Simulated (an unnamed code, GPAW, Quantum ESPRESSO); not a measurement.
# Angle-resolved view of the (111) face of fcc Al (6-atom slab), part 7 of 8

How far below the vacuum do the levels of the (111) face of fcc Al (6-atom slab) lie, and where along the normal do they sit?

Measurements to set the runs against:
- Work function, clean Al(111): 4.24 eV (quoted literature experimental value). Quoted in “Microstructure, Corrosion and Mechanical Properties of TiC Particles/Al-5Mg Composite Fillers for Tungsten Arc Welding of 5083 Aluminum Alloy”, 2019, pmc:6766326.

unnamed code, Quantum ESPRESSO 7.5 and GPAW 26.7.0; DFT, PBE, plane-wave PAW, default files, scalar-relativistic (the session's first sound run).

So far, work function, upper face (eV): step 3 (relaxing the atoms, PBE) 4.09; step 4 (layer-resolved bands, DOS and potential, PBE) 4.05; step 5 (with PBEsol) 4.10; step 7 (Quantum ESPRESSO: planar potential) 4.05.

## 9. Quantum ESPRESSO: bands

Level of this step: DFT, PBE, plane waves, ultrasoft GBRV pseudopotentials, scalar-relativistic (Quantum ESPRESSO).

The bands are solved at chosen points on the fixed potential, and their plane-wave coefficients give each state's share by layer.

File bands.in:

```
&control
  calculation = 'bands'
  prefix = 'pes'
  outdir = './tmp'
  pseudo_dir = './pp'
  verbosity = 'high'
/
&system
  ibrav = 0
  nat = 6
  ntyp = 1
  ecutwfc = 40.0
  ecutrho = 200.0
  occupations = 'smearing'
  nbnd = 17
  smearing = 'fd'
  degauss = 0.00367
/
&electrons
  conv_thr = 6e-09
  mixing_beta = 0.3
  electron_maxstep = 120
  mixing_mode = 'local-TF'
  diago_full_acc = .true.
/
ATOMIC_SPECIES
Al 26.9815 al_pbe_v1.uspp.F.UPF
CELL_PARAMETERS angstrom
 2.863506692 0.000000000 0.000000000
 1.431753346 2.479869539 0.000000000
 0.000000000 0.000000000 24.690217118
ATOMIC_POSITIONS crystal
Al -0.000000000 0.000000000 0.736681396
Al 0.333333333 0.333333333 0.641101815
Al 0.666666667 0.666666667 0.547347567
Al 0.000000000 0.000000000 0.452652433
Al 0.333333333 0.333333333 0.358898185
Al 0.666666667 0.666666667 0.263318604
K_POINTS crystal
48
 -0.33333333 0.33333333 0.00000000 1
 -0.36666667 0.31666667 0.00000000 1
 -0.40000000 0.30000000 0.00000000 1
 -0.43333333 0.28333333 0.00000000 1
 -0.46666667 0.26666667 0.00000000 1
 0.50000000 0.25000000 0.00000000 1
 ! [... 40 more points ...]
 -0.36666667 0.26666667 0.00000000 1
 -0.35000000 0.30000000 0.00000000 1
```

Run with:

```sh
> OMP_NUM_THREADS=1 mpirun -n 8 pw.x -nk 8 -in bands.in > bands.out
```

The log of the run:

```text
[banner, memory and clock lines left out]
Program PWSCF v.7.5 starts

          URL

     Atomic positions and unit cell read from directory:
     ./tmp/pes.save/

     Message from routine setup:
     using ibrav=0 with symmetry is DISCOURAGED, use correct ibrav instead

     G-vector sticks info

     bravais-lattice index     =            0
     lattice parameter (alat)  =       5.4112  a.u.
     unit-cell volume          =    1183.1738 (a.u.)^3
     number of atoms/cell      =            6
     number of atomic types    =            1
     number of electrons       =        18.00
     number of Kohn-Sham states=           17
     kinetic-energy cutoff     =      40.0000  Ry
     charge density cutoff     =     200.0000  Ry
     Exchange-correlation= SLA  PW   PBE  PBE
                           (   1   4   3   4   0   0   0)

     celldm(1)=   5.411243  celldm(2)=   0.000000  celldm(3)=   0.000000
     celldm(4)=   0.000000  celldm(5)=   0.000000  celldm(6)=   0.000000

     crystal axes: (cart. coord. in units of alat)
               a(1) = (   1.000000   0.000000   0.000000 )
               a(2) = (   0.500000   0.866025   0.000000 )
               a(3) = (   0.000000   0.000000   8.622371 )

     reciprocal axes: (cart. coord. in units 2 pi/alat)
               b(1) = (  1.000000 -0.577350  0.000000 )
               b(2) = (  0.000000  1.154701  0.000000 )
               b(3) = (  0.000000  0.000000  0.115977 )

     PseudoPot. # 1 for Al read from file:
     ./pp/al_pbe_v1.uspp.F.UPF
     Pseudo is Ultrasoft + core correction, Zval =  3.0
     Generated by new atomic code, or converted to UPF format
     Using radial grid of  893 points,  3 beta functions with:
                l(1) =   0
                l(2) =   1
                l(3) =   2
     Q(r) pseudized with  8 coefficients,  rinner =    0.900   0.900   0.900
                                                       0.900   0.900

     atomic species   valence    mass     pseudopotential
     Al                3.00    26.98150     Al( 1.00)

     12 Sym. Ops., with inversion, found ( 6 have fractional translation)

                                    s                        frac. trans.

      isym =  1     identity

 cryst.   s( 1) = (     1          0          0      )
                  (     0          1          0      )
                  (     0          0          1      )

 cart.    s( 1) = (  1.0000000  0.0000000  0.0000000 )
                  (  0.0000000  1.0000000  0.0000000 )
                  (  0.0000000  0.0000000  1.0000000 )

      isym =  2     180 deg rotation - cart. axis [1,0,0]

 cryst.   s( 2) = (     1          0          0      )    f =(  0.3333333 )
                  (     1         -1          0      )       (  0.3333333 )
                  (     0          0         -1      )       ( -0.0000000 )

 cart.    s( 2) = (  1.0000000  0.0000000  0.0000000 )    f =(  0.5000000 )
                  (  0.0000000 -1.0000000  0.0000000 )       (  0.2886751 )
                  (  0.0000000  0.0000000 -1.0000000 )       ( -0.0000000 )

      isym =  3     120 deg rotation - cryst. axis [0,0,1]

 cryst.   s( 3) = (    -1          1          0      )
                  (    -1          0          0      )
                  (     0          0          1      )

 cart.    s( 3) = ( -0.5000000 -0.8660254  0.0000000 )
                  (  0.8660254 -0.5000000  0.0000000 )
                  (  0.0000000  0.0000000  1.0000000 )

      isym =  4     120 deg rotation - cryst. axis [0,0,-1]

 cryst.   s( 4) = (     0         -1          0      )
                  (     1         -1          0      )
                  (     0          0          1      )

 cart.    s( 4) = ( -0.5000000  0.8660254  0.0000000 )
                  ( -0.8660254 -0.5000000  0.0000000 )
                  (  0.0000000  0.0000000  1.0000000 )

      isym =  5     180 deg rotation - cryst. axis [0,1,0]

 cryst.   s( 5) = (     0         -1          0      )    f =(  0.3333333 )
                  (    -1          0          0      )       (  0.3333333 )
                  (     0          0         -1      )       ( -0.0000000 )

 cart.    s( 5) = ( -0.5000000 -0.8660254  0.0000000 )    f =(  0.5000000 )
                  ( -0.8660254  0.5000000  0.0000000 )       (  0.2886751 )
                  (  0.0000000  0.0000000 -1.0000000 )       ( -0.0000000 )

      isym =  6     180 deg rotation - cryst. axis [1,1,0]

 cryst.   s( 6) = (    -1          1          0      )    f =(  0.3333333 )
                  (     0          1          0      )       (  0.3333333 )
                  (     0          0         -1      )       ( -0.0000000 )

 cart.    s( 6) = ( -0.5000000  0.8660254  0.0000000 )    f =(  0.5000000 )
                  (  0.8660254  0.5000000  0.0000000 )       (  0.2886751 )
                  (  0.0000000  0.0000000 -1.0000000 )       ( -0.0000000 )

      isym =  7     inversion

 cryst.   s( 7) = (    -1          0          0      )    f =(  0.3333333 )
                  (     0         -1          0      )       (  0.3333333 )
                  (     0          0         -1      )       ( -0.0000000 )

 cart.    s( 7) = ( -1.0000000 -0.0000000  0.0000000 )    f =(  0.5000000 )
                  (  0.0000000 -1.0000000  0.0000000 )       (  0.2886751 )
                  (  0.0000000  0.0000000 -1.0000000 )       ( -0.0000000 )

      isym =  8     inv. 180 deg rotation - cart. axis [1,0,0]

 cryst.   s( 8) = (    -1          0          0      )
                  (    -1          1          0      )
                  (     0          0          1      )

 cart.    s( 8) = ( -1.0000000 -0.0000000  0.0000000 )
                  (  0.0000000  1.0000000  0.0000000 )
                  (  0.0000000  0.0000000  1.0000000 )

      isym =  9     inv. 120 deg rotation - cryst. axis [0,0,1]

 cryst.   s( 9) = (     1         -1          0      )    f =(  0.3333333 )
                  (     1          0          0      )       (  0.3333333 )
                  (     0          0         -1      )       ( -0.0000000 )

 cart.    s( 9) = (  0.5000000  0.8660254  0.0000000 )    f =(  0.5000000 )
                  ( -0.8660254  0.5000000  0.0000000 )       (  0.2886751 )
                  (  0.0000000  0.0000000 -1.0000000 )       ( -0.0000000 )

      isym = 10     inv. 120 deg rotation - cryst. axis [0,0,-1]

 cryst.   s(10) = (     0          1          0      )    f =(  0.3333333 )
                  (    -1          1          0      )       (  0.3333333 )
                  (     0          0         -1      )       ( -0.0000000 )

 cart.    s(10) = (  0.5000000 -0.8660254  0.0000000 )    f =(  0.5000000 )
                  (  0.8660254  0.5000000  0.0000000 )       (  0.2886751 )
[...]
k(   45) = (  -0.4000000   0.2000000   0.0000000), wk =   0.0416667
        k(   46) = (  -0.3833333   0.2333333   0.0000000), wk =   0.0416667
        k(   47) = (  -0.3666667   0.2666667   0.0000000), wk =   0.0416667
        k(   48) = (  -0.3500000   0.3000000   0.0000000), wk =   0.0416667

     Dense  grid:    56359 G-vectors     FFT dimensions: (  27,  27, 216)

     Smooth grid:    40255 G-vectors     FFT dimensions: (  24,  24, 192)

     The potential is recalculated from file :
     ./tmp/pes.save/charge-density

     negative rho (up, down):  1.100E-04 0.000E+00
     Starting wfcs are   24 randomized atomic wfcs

     Band Structure Calculation
     Davidson diagonalization with overlap

     Computing kpt #:     1  of     6 on this pool

     Computing kpt #:     2  of     6 on this pool

     Computing kpt #:     3  of     6 on this pool

     Computing kpt #:     4  of     6 on this pool

     Computing kpt #:     5  of     6 on this pool

     Computing kpt #:     6  of     6 on this pool

     ethr =  3.33E-11,  avg # of iterations = 52.4

     End of band structure calculation

          k =-0.3333 0.5774 0.0000 (  5028 PWs)   bands (ev):

    -0.4109  -0.3982  -0.3982   0.0436   0.0436   0.1687   0.7257   0.9155
     0.9155   1.3967   2.0810   2.0810   3.5104   3.5104   3.7902   5.1121
     5.1121

          k =-0.3667 0.5774 0.0000 (  5026 PWs)   bands (ev):

    -1.1397  -0.6530  -0.0321   0.0015   0.1469   0.4473   0.5103   1.0353
     1.1408   1.3212   2.1493   2.2186   3.1675   3.8245   4.0828   4.4807
     5.4581

          k =-0.4000 0.5774 0.0000 (  5048 PWs)   bands (ev):

    -1.8467  -1.3526  -0.5590   0.3523   0.4231   0.4953   0.8621   0.9445
     1.3482   1.7018   2.0887   2.4974   3.2695   3.8785   4.2210   4.4940
     5.1976

          k =-0.4333 0.5774 0.0000 (  5050 PWs)   bands (ev):

    -2.5202  -2.0217  -1.2163  -0.2171   0.8282   0.9073   1.0567   1.3462
     1.3676   2.0699   2.2903   2.8585   3.4712   3.6450   4.5646   4.6655
     4.9635

          k =-0.4667 0.5774 0.0000 (  5045 PWs)   bands (ev):

    -3.1588  -2.6570  -1.8446  -0.8269   0.4610   1.3852   1.4052   1.6265
     1.8391   2.3173   2.7315   3.0855   3.6120   3.9611   4.1370   5.1476
     5.4530

          k = 0.5000 0.0000 0.0000 (  5035 PWs)   bands (ev):

    -3.7616  -3.2573  -2.4397  -1.4111  -0.0832   1.3943   1.9063   1.9635
     2.3362   2.6584   3.2189   3.4659   3.5079   4.0820   4.6318   5.5426
     5.7301

          k = 0.4667-0.0000 0.0000 (  5047 PWs)   bands (ev):

    -4.3280  -3.8215  -3.0000  -1.9638  -0.6165   0.9804   2.2895   2.5055
     2.7390   3.1496   3.2710   3.8379   3.9655   4.6157   5.1593   5.1751
     6.2314

          k = 0.4333 0.0000 0.0000 (  5053 PWs)   bands (ev):

    -4.8574  -4.3491  -3.5243  -2.4824  -1.1232   0.5202   2.1004   3.0390
     3.1998   3.6563   3.7072   4.4226   4.4310   4.8805   5.2883   5.7126
     6.7005

          k = 0.4000 0.0000 0.0000 (  5059 PWs)   bands (ev):

[...]
6.6789

          k = 0.3667-0.0000 0.0000 (  5065 PWs)   bands (ev):

[...]
7.2088

          k = 0.3333 0.0000 0.0000 (  5081 PWs)   bands (ev):

[...]
7.3195

          k = 0.3000 0.0000 0.0000 (  5085 PWs)   bands (ev):

[...]
7.8577

          k = 0.2667-0.0000 0.0000 (  5079 PWs)   bands (ev):

[...]
8.1690

          k = 0.2333 0.0000 0.0000 (  5081 PWs)   bands (ev):

[...]
8.6974

          k = 0.2000 0.0000 0.0000 (  5091 PWs)   bands (ev):

[...]
9.0921

          k = 0.1667-0.0000 0.0000 (  5099 PWs)   bands (ev):

[...]
9.8437

          k = 0.1333 0.0000 0.0000 (  5129 PWs)   bands (ev):

[...]
k = 0.1000 0.0000 0.0000 (  5139 PWs)   bands (ev):

[...]
k = 0.0667-0.0000 0.0000 (  5147 PWs)   bands (ev):

[...]
k = 0.0333 0.0000 0.0000 (  5147 PWs)   bands (ev):

[...]
k = 0.0000 0.0000 0.0000 (  5133 PWs)   bands (ev):

[...]
k = 0.0278-0.0160 0.0000 (  5147 PWs)   bands (ev):

[...]
k = 0.0556-0.0321 0.0000 (  5137 PWs)   bands (ev):

[...]
k = 0.0833-0.0481 0.0000 (  5135 PWs)   bands (ev):

[...]
k = 0.1111-0.0642 0.0000 (  5125 PWs)   bands (ev):

[...]
k = 0.1389-0.0802 0.0000 (  5101 PWs)   bands (ev):

[...]
k = 0.1667-0.0962 0.0000 (  5101 PWs)   bands (ev):

[...]
k = 0.1944-0.1123 0.0000 (  5083 PWs)   bands (ev):

[...]
k = 0.2222-0.1283 0.0000 (  5065 PWs)   bands (ev):

[...]
k = 0.2500-0.1443 0.0000 (  5083 PWs)   bands (ev):

[...]
k = 0.2778-0.1604 0.0000 (  5071 PWs)   bands (ev):

[...]
k = 0.3056-0.1764 0.0000 (  5072 PWs)   bands (ev):

[...]
k = 0.3333-0.1925 0.0000 (  5046 PWs)   bands (ev):

[...]
k = 0.3611-0.2085 0.0000 (  5030 PWs)   bands (ev):

[...]
k = 0.3889-0.2245 0.0000 (  5028 PWs)   bands (ev):

[...]
k = 0.4167-0.2406 0.0000 (  5014 PWs)   bands (ev):

[...]
k = 0.4444-0.2566 0.0000 (  5004 PWs)   bands (ev):

[...]
k = 0.4722-0.2726 0.0000 (  4990 PWs)   bands (ev):

[...]
k = 0.5000-0.2887 0.0000 (  5000 PWs)   bands (ev):

[...]
k =-0.4833 0.3175 0.0000 (  5004 PWs)   bands (ev):

[...]
k =-0.4667 0.3464 0.0000 (  4994 PWs)   bands (ev):

[...]
7.1344

          k =-0.4500 0.3753 0.0000 (  5014 PWs)   bands (ev):

[...]
6.9521

          k =-0.4333 0.4041 0.0000 (  5016 PWs)   bands (ev):

[...]
6.2554

          k =-0.4167 0.4330 0.0000 (  5024 PWs)   bands (ev):

[...]
5.4907

          k =-0.4000 0.4619 0.0000 (  5040 PWs)   bands (ev):

    -1.6233  -1.6157  -1.1658  -1.0839  -0.3932  -0.2798   0.4230   0.9534
     2.0218   2.2503   2.8995   3.1010   3.6335   4.2362   4.6482   5.4010
     5.4702

          k =-0.3833 0.4907 0.0000 (  5042 PWs)   bands (ev):

    -1.3745  -1.3667  -0.9193  -0.8356  -0.1504  -0.0343   0.6584   1.1869
     1.9647   2.2168   2.4327   2.4948   3.3735   4.2429   4.3830   4.6924
     5.6619

          k =-0.3667 0.5196 0.0000 (  5032 PWs)   bands (ev):

    -1.0883  -1.0802  -0.6357  -0.5507   0.1264   0.2467   0.9211   1.1640
     1.4557   1.6382   2.2613   2.4259   3.1668   3.8269   4.5202   4.6089
     5.0500

          k =-0.3500 0.5485 0.0000 (  5034 PWs)   bands (ev):

    -0.7653  -0.7567  -0.3160  -0.2313   0.3419   0.4708   0.5553   0.8535
     1.2176   1.5037   1.8651   2.4064   3.3477   3.4230   4.3044   4.7881
     4.8738

     XML data file, pseudopotentials, collected wavefunctions

```

A(k,E), total over k along the path and E. Zero: Fermi level.

Ten even steps from '_' (0.02 eV⁻¹) to '@' (4.46 eV⁻¹), each cell a mean:
```
::--==--++**--..________....________--..::::..==****==--++==
::++----**++::::..________________::------::::::....--++++::
++==++++**==____::..__________..::..::----..::..__..--::----
++--++##**--______..--::::::::::______==::::::::--++**==--**
::::==++++..::________......________..--::--::====::::==::..
::====**--__..::__________________..::::----::..____..++++::
**++++**--____..::______________::::__..==----....::==**++++
--++##--..::____..::..______..::..____..----::==++++--::**==
##%%##::......______::------::..______::----::::::....--****
%%%%==..::__::..____________________::__..----....::----++%%
@@##::......__::__________________::..__::----------==--**%%
@@--::::__::____::..__________..::..__::..--==--==----**++@@
++--::....__::____::::......::::____....__::==----++**==##**
::--::..::__....____..::::::..____..::__....++++++==++##**..
__::..::....__::..______________..::__......--++++####**..__
__::--......____::::__________..::____::..::::**####++..____
____--::::__::____..--::::::--::____::......::====::________
____::::..::..::______......______......::::--..____________
____..::::::....::______________..::__::..--::______________
______--::..::__..::..______..::::__::..::--..______________
______..--::..::____::--::--::..__....::::::________________
________::::::..::______________..::..::--..________________
```
Columns: k along the path (Å⁻¹) from 0 to 3.46; rows upwards: E (eV) from -7.7 to 2.24.

Peaks of A(k,E) at the labelled points: for each region the eleven nearest the zero at most, each over 6 % of that point's highest, and the highest may be left out; weight and spread sum the levels within three half widths or 0.3 eV, so near peaks share levels. Peaks of the spectral function, the first 40 of 60 rows:

```
point  weight on  E (eV)  A (1/eV)  weight near the peak  rms spread of levels (eV)
    K      total   -3.14     7.049                     5                      0.219
    K      total   -2.68     6.483                     3                      0.059
    K      total   -1.84     5.653                     3                      0.089
    K      total   -1.36     2.962                     1                          0
    K      total   -0.66     4.552                     2                          0
    K      total    0.76      4.85                     3                      0.132
    K        top   -3.14     1.618                 1.476                       0.22
    K        top   -2.68     2.566                 1.248                      0.058
    K        top   -1.86     1.826                  1.01                      0.093
    K        top   -1.36     0.914                 0.295                          0
    K        top   -0.66     1.738                 0.772                          0
    K        top    0.76     1.822                 1.097                      0.129
    K     middle   -3.16     3.012                 1.389                      0.006
    K     middle   -1.84      1.91                 0.946                      0.072
    K     middle   -1.36     0.781                 0.262                          0
    K     middle   -0.68     0.613                 0.249                          0
    K     middle    0.78     0.973                 0.662                      0.138
    K     middle    1.02     0.821                 0.662                      0.138
    Γ      total   -7.14     2.145                     1                          0
    Γ      total   -5.44      2.16                     1                          0
    Γ      total   -3.72     2.157                     1                          0
    Γ      total   -1.62     2.153                     1                          0
    Γ      total    0.46     2.151                     1                          0
    Γ        top   -7.14      0.81                 0.378                          0
    Γ        top   -5.44     0.754                 0.349                          0
    Γ        top   -3.72      0.78                 0.362                          0
    Γ        top   -1.62      0.81                 0.376                          0
    Γ        top    0.46     0.792                 0.368                          0
    Γ     middle   -7.14     0.445                 0.207                          0
    Γ     middle   -5.44     0.545                 0.254                          0
    Γ     middle   -3.72     0.362                 0.167                          0
    Γ     middle   -1.62     0.513                 0.239                          0
    Γ     middle    0.46     0.386                  0.18                          0
    M      total   -5.06     4.688                     2                      0.004
    M      total   -4.56     4.545                     2                      0.037
    M      total   -3.76     4.088                     2                      0.054
    M      total      -3     2.534                     1                          0
    M      total   -2.48      2.45                     1                          0
    M      total   -1.36     2.731                     2                      0.142
    M      total    -1.1     2.724                     2                      0.142
```

Levels are drawn here with a half width of 0.15 eV, so heights of A(k,E) don't compare between steps with other widths.

(Continued in part 8 of 8.)

[Logs are printed without paths, hosts, clocks, repeated set-up lines and the standing remarks that a program may print on its own settings, such as how far it seeks lower states.]

[Hosts, paths, dates, database ids (printed as entryN), source tags and the programs' standing remarks are cut or masked in the printed files.]

[Maps of the electrostatic potential energy from the unnamed code leave out the sawtooth potential of an applied field or a dipole correction, so their vacuum need not be flat; work functions include it.]
